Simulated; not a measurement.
# A breaking trace: apex to apex contact, between Au (111) faces with pyramids, part 2 of 6

Wanted: the geometry, energy and conductance at each step of a pull.

The experiment to be reproduced. At 4.2 K the conductance histogram of gold contacts is dominated by one sharp peak at 1 G0 (Thijssen et al., Phys. Rev. Lett. (2006), arXiv:cond-mat/0509376).

DFT PBE, plane waves, PAW; relaxation of a junction, electrodes held but for their tips (the session's first sound run).

So far. Step 2 (Relaxing the junction, displacement -1 Å): The largest force component on a free atom ends at 0.034 eV/Å, under the limit of 0.06. 

### 3. The open system, displacement -1 Å

This step: DFT PBE, plane waves, PAW; transmission of a junction between electrodes.

The cell is now read as a scatterer between two semi-infinite leads, named by two sites one period apart. The scattering states in its self-consistent potential are matched to the leads' states at each energy. A mesh across the current samples the surface zone of the faces.

input.yaml reads:

```yaml
crystal:
  lattice:
    - [8.8246926292, 0.0, 0.0]
    - [4.4123463146, 7.6424079975, 0.0]
    - [0.0, 0.0, 22.9271530704]
  atoms:
    - { symbol: Au, position: [0.722222222, 0.722222222, 0.0] }
    - { symbol: Au, position: [0.722222222, 0.055555556, 0.0] }
    - { symbol: Au, position: [0.722222222, 0.388888889, 0.0] }
    - { symbol: Au, position: [0.055555556, 0.722222222, 0.0] }
    - { symbol: Au, position: [0.0555555557, 0.0555555557, 0.0] }
    - { symbol: Au, position: [0.0555555557, 0.3888888887, 0.0] }
    - { symbol: Au, position: [0.388888889, 0.722222222, 0.0] }
    - { symbol: Au, position: [0.3888888887, 0.0555555557, 0.0] }
    - { symbol: Au, position: [0.388888889, 0.388888889, 0.0] }
    - { symbol: Au, position: [0.8333333333, 0.8333333333, 0.104756884] }
    - { symbol: Au, position: [0.833333333, 0.166666667, 0.104756884] }
    - { symbol: Au, position: [0.833333333, 0.5, 0.104756884] }
    - { symbol: Au, position: [0.166666667, 0.833333333, 0.104756884] }
    - { symbol: Au, position: [0.1666666667, 0.1666666667, 0.104756884] }
    - { symbol: Au, position: [0.166666667, 0.5, 0.104756884] }
    - { symbol: Au, position: [0.5, 0.833333333, 0.104756884] }
    - { symbol: Au, position: [0.5, 0.166666667, 0.104756884] }
    - { symbol: Au, position: [0.5, 0.5, 0.104756884] }
    - { symbol: Au, position: [0.9444444443, 0.9444444443, 0.209513768] }
    - { symbol: Au, position: [0.944444444, 0.277777778, 0.209513768] }
    - { symbol: Au, position: [0.9444444443, 0.6111111113, 0.209513768] }
    - { symbol: Au, position: [0.277777778, 0.944444444, 0.209513768] }
    - { symbol: Au, position: [0.277777778, 0.277777778, 0.209513768] }
    - { symbol: Au, position: [0.277777778, 0.611111111, 0.209513768] }
    - { symbol: Au, position: [0.6111111113, 0.9444444443, 0.209513768] }
    - { symbol: Au, position: [0.611111111, 0.277777778, 0.209513768] }
    - { symbol: Au, position: [0.611111111, 0.611111111, 0.209513768] }
    - { symbol: Au, position: [0.3854315793, 0.3854315793, 0.3044996737] }
    - { symbol: Au, position: [0.7291368415, 0.3854315793, 0.3044996737] }
    - { symbol: Au, position: [0.3854315793, 0.7291368415, 0.3044996737] }
    - { symbol: Au, position: [0.5, 0.5, 0.3924007779] }
    - { symbol: Au, position: [0.5, 0.5, 0.502842338] }
    - { symbol: Au, position: [0.6145684207, 0.6145684207, 0.5907434422] }
    - { symbol: Au, position: [0.2708631585, 0.6145684207, 0.5907434422] }
    - { symbol: Au, position: [0.6145684207, 0.2708631585, 0.5907434422] }
    - { symbol: Au, position: [0.388888889, 0.388888889, 0.685729348] }
    - { symbol: Au, position: [0.388888889, 0.722222222, 0.685729348] }
    - { symbol: Au, position: [0.3888888887, 0.0555555557, 0.685729348] }
    - { symbol: Au, position: [0.722222222, 0.388888889, 0.685729348] }
    - { symbol: Au, position: [0.722222222, 0.722222222, 0.685729348] }
    - { symbol: Au, position: [0.722222222, 0.055555556, 0.685729348] }
    - { symbol: Au, position: [0.0555555557, 0.3888888887, 0.685729348] }
    - { symbol: Au, position: [0.055555556, 0.722222222, 0.685729348] }
    - { symbol: Au, position: [0.0555555557, 0.0555555557, 0.685729348] }
    - { symbol: Au, position: [0.5, 0.5, 0.790486232] }
    - { symbol: Au, position: [0.5, 0.833333333, 0.790486232] }
    - { symbol: Au, position: [0.5, 0.166666667, 0.790486232] }
    - { symbol: Au, position: [0.833333333, 0.5, 0.790486232] }
    - { symbol: Au, position: [0.8333333333, 0.8333333333, 0.790486232] }
    - { symbol: Au, position: [0.833333333, 0.166666667, 0.790486232] }
    - { symbol: Au, position: [0.166666667, 0.5, 0.790486232] }
    - { symbol: Au, position: [0.166666667, 0.833333333, 0.790486232] }
    - { symbol: Au, position: [0.1666666667, 0.1666666667, 0.790486232] }
    - { symbol: Au, position: [0.611111111, 0.611111111, 0.895243116] }
    - { symbol: Au, position: [0.6111111113, 0.9444444443, 0.895243116] }
    - { symbol: Au, position: [0.611111111, 0.277777778, 0.895243116] }
    - { symbol: Au, position: [0.9444444443, 0.6111111113, 0.895243116] }
    - { symbol: Au, position: [0.9444444443, 0.9444444443, 0.895243116] }
    - { symbol: Au, position: [0.944444444, 0.277777778, 0.895243116] }
    - { symbol: Au, position: [0.277777778, 0.611111111, 0.895243116] }
    - { symbol: Au, position: [0.277777778, 0.944444444, 0.895243116] }
    - { symbol: Au, position: [0.277777778, 0.277777778, 0.895243116] }
kpoints:
  mp_grid: { grid: [4, 4, 1] }
scf:
  occupations: { method: fermi_dirac, width: 0.1 }
hamiltonian:
  xc: pbe
output:
  transmission:
    leads: [[53, 0]]
    e_range: [-0.28, 0.28]
    de: 0.035
    kmesh: [4, 4]
  write_potential: true
  write_density: true
  volumetric_format: npy
```

Started as:

```console
$ dft run input.yaml --threads 8 --pin off --max-ram 20480MiB --backend cpu --events-out ev --progress --plain --runs-dir out
```

Numbers of over 12 decimals in the logs are rounded to 6 here.

Log:

```text
[...]
Crystal: 62 atoms, lattice volume = 1546.251 Å³
Basis set: ecut = 420 eV, 30239 PW (Γ)
Bands: 707, of which v1, the nominal top of the filled ones, is band 589 counted from 1 (588 counted from 0)
Symmetry: 12 space group operations
[...]
k-points: 4 of 16
[...]
SCF iter   1: F=—  HF=-815249.537984 eV  |F-HF|=—  |Δ(HF+E_count)|=         —  Δρ=4.06e-3  dr2=8.58e0  ethr=1.77e-3  ⟨swp⟩=6.0  Hψ=10596  notcnv=0  defer=185
[...]
SCF iter   8: F=-815249.281948 eV  HF=-815249.281948 eV  |F-HF|=1.59e-8  |Δ(HF+E_count)|=   1.44e-8  Δρ=1.69e-6  dr2=5.61e-8  ethr=8.49e-12  ⟨swp⟩=14.5  Hψ=13900  notcnv=0
SCF 1 converged in 8 iterations: F = -815249.281948 eV  dr2 = 5.61e-8
[...]
transmission: 13 of 128 steps passed
transmission: 28 of 128 steps passed
[...]
transmission: 128 of 128 steps passed
WARN: The output density's exchange-correlation potential varies sharply where the density is thin. Do not read a vacuum level from v_tot or v_xc, or from such a field of the output density. On a cell that repeats whose density bears no net charge and no dipole along the vacuum's axis use v_es (v_loc + v_h of the components); under efield.dipole_correction with no amplitude use v_es + v_field, which holds any externa [...]
SCF converged after 8 iterations
Free energy (F): -815249.281948 eV
[...]
Internal energy: -815248.526187 eV  (E = F + TS)
E sigma→0 (E₀):  -815248.904067 eV
Entropy (-TS):   -0.755761 eV (-12.190 meV/atom)
Fermi energy:    12.340351 eV
[...]
--- Band table (eV) ---
  k-point 0: bands = [... 585 lower, 11.4617, 11.4617, 11.4891, 11.5034, 11.5977, 11.9198, 12.3318, 12.3318, ... 114 higher]
  k-point 1: bands = [... 585 lower, 11.5661, 11.7181, 11.8646, 11.9590, 12.1163, 12.1963, 12.3783, 12.5150, ... 114 higher]
  k-point 2: bands = [... 585 lower, 12.3188, 12.3419, 12.3571, 12.3617, 12.4382, 12.4819, 12.6613, 12.7762, ... 114 higher]
  k-point 3: bands = [... 585 lower, 12.1401, 12.3103, 12.3884, 12.4036, 12.5126, 12.5393, 12.7729, 12.8363, ... 114 higher]
--- Transmission ---
  basis      : 595 plane waves across, 32 finite elements along
  points     : 4, standing for a mesh of 4 x 4
  filling    : by the input's occupations and mesh, since the crystals that have channels conduct as metals do. If one of these is a semiconductor, that mesh has misplaced its level
  energies   : 17 from -0.280000 to 0.280000 eV about the Fermi level, 0.035000 eV apart; the leads are filled to 0.000000 eV, and channels, transmission and decay are at 0.000000 eV
  crystal 0  : Au9, at the sites [53, 0], period 2.4018 Å, over 14.41 Å; its Hamiltonian steps by up to 33.9 meV: too much for a lead, lay more layers or, if its atoms are ordered, name the step of that order
    offset         : up to 0.0000 Å between an atom of the period and one for which it stands
    filled         : 0.5 meV over the level at which it is neutral
    channels       : 7.687500e0 a spin
    conductance    : 8.8224e14 S/m² at 300 K; may be off by some 0.0 % by where its bands' edges are placed, 11.5 % from the k-mesh, 0.0 % from the distance to neutral
  junction   : crystal 0 to crystal 0, -0.50 to 20.02 Å
    transmission   : 1.095976e0 a spin
    conductance    : 1.2565e14 S/m² at 300 K (1.2895e14 on every other point, 1.2483e14 on every other energy)
    error estimate : 0.7 % from the energy spacing and 2.7 % from band edges of the leads and from resonances (wavevectors taken as independent; lower de), 5.6 % from the k-mesh, 1.7 % from the steps of its leads' Hamiltonians or their offsets (lay more layers), 0.0 % from the distance to neutral
    resistance     : 6.8265e-3 Ω µm² beyond half of each lead's own
```

It took 17 min on 8 threads of Arm Neoverse V2, shared host; peak memory 13 GiB.

Reading the cycles: dr2 is the Hartree energy of the density residual (eV), the measure of convergence; HF is the Harris–Foulkes estimate of the energy, which meets the free energy F at convergence.

This step gave:

```yaml
energy_at_zero_smearing: -815248.9041 eV
transmission_at_the_energy_nearest_the_fermi_level_one_spin: 1.096
step_of_the_lead_s_hamiltonian: 33.9 meV
conductance_of_the_junction: 1.094 G₀
conductance_of_the_bulk_lead_a_3x3_cell_mean_over_the_mesh: 7.679 G₀
channels_of_the_bulk_lead_one_spin_mean_over_the_mesh: 7.688
```

Table of transmission, one spin by energy, zero at the Fermi level:

```
energy (eV)  transmission, one spin
     -0.280                    1.07
     -0.245                    1.08
     -0.210                    1.09
     -0.175                    1.09
     -0.140                    1.09
     -0.105                    1.10
     -0.070                    1.10
     -0.035                    1.10
      0.000                    1.10
      0.035                    1.09
      0.070                    1.09
      0.105                    1.08
      0.140                    1.06
      0.175                    1.03
      0.210                   0.873
      0.245                    1.01
      0.280                    1.13
```

Table of open channels of the lead, one spin by energy, zero at the Fermi level:

```csv
energy (eV),"open channels of the lead, one spin"
-0.280,7.69
-0.245,7.69
-0.210,7.69
-0.175,7.69
-0.140,7.69
-0.105,7.69
-0.070,7.69
-0.035,7.69
0.000,7.69
0.035,7.69
0.070,7.69
0.105,7.69
0.140,7.69
0.175,7.69
0.210,7.31
0.245,7.31
0.280,7.31
```

The planar mean of the electrostatic potential energy, less the Fermi level oscillates, so the rows of the table below give means over windows of 2.44 Å about each position, cut where the curve ends. Its maxima inside the range that stand out by 2 % of the span (Å: eV): 1.1: 0.862, 3.6: 0.943, 6.0: 1.78, 8.2: 3.56, 10.3: 4.75, 12.3: 3.55, 14.5: 1.80, 16.9: 0.953, 19.3: 0.912, 21.8: 0.856. Its minima: 2.4: -16.2, 4.9: -16.0, 7.0: -1.85, 8.9: 2.73, 11.6: 2.73, 13.6: -1.84, 15.8: -16.1, 18.1: -16.1, 20.5: -16.2.

Planar mean of the electrostatic potential energy, less the Fermi level against z; means over each step:

```
z (Å)  planar mean of the electrostatic potential energy, less the Fermi level (eV)
 1.22                                                                         -7.97
 3.66                                                                         -7.91
 6.10                                                                         -3.49
 8.54                                                                          2.64
10.98                                                                          3.70
13.42                                                                         0.600
15.86                                                                         -7.53
18.30                                                                         -7.73
20.74                                                                         -7.73
```

By hand: the program gives 1.2565 × 10^14 S/m² over the cell's cross-section of 67.44 Å² = 6.744 × 10^-19 m², so one cell conducts 8.474 × 10^-5 S. Divided by G0 = 2e²/h = 7.748 × 10^-5 S this is 1.09 G0, a resistance of 11.8 kΩ.

The conductance is 1.09 G₀. The lead's Hamiltonian steps by 33.9 meV, which the program calls too much for a lead. The largest term of the program's error estimate is 6 %, from the k-mesh.

### 4. Relaxation of the scattering region, displacement -0.7 Å

This step: DFT PBE, plane waves, PAW; relaxation of a junction, electrodes held but for their tips.

The electrodes are moved to a displacement of -0.7 Å, starting from the last relaxed geometry, with the added length put in thirds behind each tip atom and into one gap between the tips; the free atoms then relax.

The cell differs from the one that the last finished run ended in (c 22.927 → 23.227 Å).

input.yaml reads:

```yaml
crystal:
  lattice:
    - [8.8246926292, 0.0, 0.0]
    - [4.4123463146, 7.6424079975, 0.0]
    - [0.0, 0.0, 23.2271530704]
  atoms:
    - { symbol: Au, position: [0.722222222, 0.722222222, 0.0] }
    - { symbol: Au, position: [0.722222222, 0.055555556, 0.0] }
    - { symbol: Au, position: [0.722222222, 0.388888889, 0.0] }
    - { symbol: Au, position: [0.055555556, 0.722222222, 0.0] }
    - { symbol: Au, position: [0.055555556, 0.055555556, 0.0] }
    - { symbol: Au, position: [0.055555556, 0.388888889, 0.0] }
    - { symbol: Au, position: [0.388888889, 0.722222222, 0.0] }
    - { symbol: Au, position: [0.388888889, 0.055555556, 0.0] }
    - { symbol: Au, position: [0.388888889, 0.388888889, 0.0] }
    - { symbol: Au, position: [0.833333333, 0.833333333, 0.103403853] }
    - { symbol: Au, position: [0.833333333, 0.166666667, 0.103403853] }
    - { symbol: Au, position: [0.833333333, 0.5, 0.103403853] }
    - { symbol: Au, position: [0.166666667, 0.833333333, 0.103403853] }
    - { symbol: Au, position: [0.166666667, 0.166666667, 0.103403853] }
    - { symbol: Au, position: [0.166666667, 0.5, 0.103403853] }
    - { symbol: Au, position: [0.5, 0.833333333, 0.103403853] }
    - { symbol: Au, position: [0.5, 0.166666667, 0.103403853] }
    - { symbol: Au, position: [0.5, 0.5, 0.103403853] }
    - { symbol: Au, position: [0.944444444, 0.944444444, 0.206807705] }
    - { symbol: Au, position: [0.944444444, 0.277777778, 0.206807705] }
    - { symbol: Au, position: [0.944444444, 0.611111111, 0.206807705] }
    - { symbol: Au, position: [0.277777778, 0.944444444, 0.206807705] }
    - { symbol: Au, position: [0.277777778, 0.277777778, 0.206807705] }
    - { symbol: Au, position: [0.277777778, 0.611111111, 0.206807705] }
    - { symbol: Au, position: [0.611111111, 0.944444444, 0.206807705] }
    - { symbol: Au, position: [0.611111111, 0.277777778, 0.206807705] }
    - { symbol: Au, position: [0.611111111, 0.611111111, 0.206807705] }
    - { symbol: Au, position: [0.385431579, 0.385431579, 0.300566781] }
    - { symbol: Au, position: [0.729136841, 0.385431579, 0.300566781] }
    - { symbol: Au, position: [0.385431579, 0.729136841, 0.300566781] }
    - { symbol: Au, position: [0.5, 0.5, 0.391637868] }
    - { symbol: Au, position: [0.5, 0.5, 0.50495828] }
    - { symbol: Au, position: [0.614568421, 0.614568421, 0.596029366] }
    - { symbol: Au, position: [0.270863159, 0.614568421, 0.596029366] }
    - { symbol: Au, position: [0.614568421, 0.270863159, 0.596029366] }
    - { symbol: Au, position: [0.388888889, 0.388888889, 0.689788442] }
    - { symbol: Au, position: [0.388888889, 0.722222222, 0.689788442] }
    - { symbol: Au, position: [0.388888889, 0.055555556, 0.689788442] }
    - { symbol: Au, position: [0.722222222, 0.388888889, 0.689788442] }
    - { symbol: Au, position: [0.722222222, 0.722222222, 0.689788442] }
    - { symbol: Au, position: [0.722222222, 0.055555556, 0.689788442] }
    - { symbol: Au, position: [0.055555556, 0.388888889, 0.689788442] }
    - { symbol: Au, position: [0.055555556, 0.722222222, 0.689788442] }
    - { symbol: Au, position: [0.055555556, 0.055555556, 0.689788442] }
    - { symbol: Au, position: [0.5, 0.5, 0.793192295] }
    - { symbol: Au, position: [0.5, 0.833333333, 0.793192295] }
    - { symbol: Au, position: [0.5, 0.166666667, 0.793192295] }
    - { symbol: Au, position: [0.833333333, 0.5, 0.793192295] }
    - { symbol: Au, position: [0.833333333, 0.833333333, 0.793192295] }
    - { symbol: Au, position: [0.833333333, 0.166666667, 0.793192295] }
    - { symbol: Au, position: [0.166666667, 0.5, 0.793192295] }
    - { symbol: Au, position: [0.166666667, 0.833333333, 0.793192295] }
    - { symbol: Au, position: [0.166666667, 0.166666667, 0.793192295] }
    - { symbol: Au, position: [0.611111111, 0.611111111, 0.896596147] }
    - { symbol: Au, position: [0.611111111, 0.944444444, 0.896596147] }
    - { symbol: Au, position: [0.611111111, 0.277777778, 0.896596147] }
    - { symbol: Au, position: [0.944444444, 0.611111111, 0.896596147] }
    - { symbol: Au, position: [0.944444444, 0.944444444, 0.896596147] }
    - { symbol: Au, position: [0.944444444, 0.277777778, 0.896596147] }
    - { symbol: Au, position: [0.277777778, 0.611111111, 0.896596147] }
    - { symbol: Au, position: [0.277777778, 0.944444444, 0.896596147] }
    - { symbol: Au, position: [0.277777778, 0.277777778, 0.896596147] }
kpoints:
  mp_grid: { grid: [2, 2, 1] }
scf:
  occupations: { method: fermi_dirac, width: 0.1 }
hamiltonian:
  xc: pbe
relax:
  constraints:
    - { sites: [0, 1, 2, 3, 4, 5, 6, 7, 8, 9, 10, 11, 12, 13, 14, 15, 16, 17, 18, 19, 20, 21, 22, 23, 24, 25, 26, 35, 36, 37, 38, 39, 40, 41, 42, 43, 44, 45, 46, 47, 48, 49, 50, 51, 52, 53, 54, 55, 56, 57, 58, 59, 60, 61] }
  f_tol: 0.06
  max_steps: 35
basis:
  ecutwfc: "350 eV"
```

Log:

```text
[...]
Crystal: 62 atoms, lattice volume = 1566.483 Å³
Basis set: ecut = 350 eV, 23345 PW (Γ), exchange–correlation on 108×108×288 points (8 copies of the dense FFT grid, shifted against one another)
Bands: 707, of which v1, the nominal top of the filled ones, is band 589 counted from 1 (588 counted from 0)
Symmetry: 12 space group operations
[...]
k-points: 2 of 4
[...]
- { symbol: Au, position: [0.055556, 0.388889, 1.6129031902630207e-10] }
    - { symbol: Au, position: [0.388889, 0.722222, 1.6129031902630207e-10] }
    - { symbol: Au, position: [0.388889, 0.055556, 1.6129031902630207e-10] }
[...]
- { symbol: Au, position: [0.944444, 0.277778, 0.896596] }
    - { symbol: Au, position: [0.277778, 0.611111111, 0.896596] }
    - { symbol: Au, position: [0.277778, 0.944444, 0.896596] }
    - { symbol: Au, position: [0.277777778, 0.277778, 0.896596] }
[key lines of the parts left out:]
SCF converged after 3 iterations
Free energy (F): -815247.425536 eV
Fermi energy:    12.155587 eV
```

The job ended after 68 s (8 threads; peak memory 5.9 GiB; 8.7 min of CPU time).

Step by step:

| step | energy less that of the first step (eV) | largest force component (eV/Å) |
| --- | --- | --- |
| 1 | 0.0000 | 0.2643 |
| 2 | -0.0107 | 0.2544 |
| 3 | -0.0467 | 0.0116 |
| 4 | -0.0467 | 0.0116 |

Forces are held to the 12 operations that the run works with; a distortion that breaks them can't arise in this run.

The atoms that moved most (Å):

```csv
atom,dx,dy,dz,length
Au28,0.031,0.018,0.027,0.045
Au33,-0.031,-0.018,-0.027,0.045
Au29,-0.031,0.018,0.027,0.045
Au30,0.000,-0.036,0.027,0.045
Au35,0.000,0.036,-0.027,0.045
Au34,0.031,-0.018,-0.027,0.045
Au32,0.000,0.000,-0.021,0.021
Au31,0.000,0.000,0.021,0.021
```

By hand: the energy changes by -0.1172 eV over 0.30 Å, a mean force of -0.391 eV/Å × 1.602 = -0.63 nN, on the relaxations' thin mesh.

The largest force component on a free atom ends at 0.012 eV/Å, under the limit of 0.06. 

[end of part 2 of 6]

[Logs are printed without paths, hosts, clocks, repeated set-up lines and the standing remarks that a program may print on its own settings, such as how far it seeks lower states.]

[Hosts, paths, dates, database ids (printed as entryN), source tags and the programs' standing remarks are cut or masked in the printed files.]
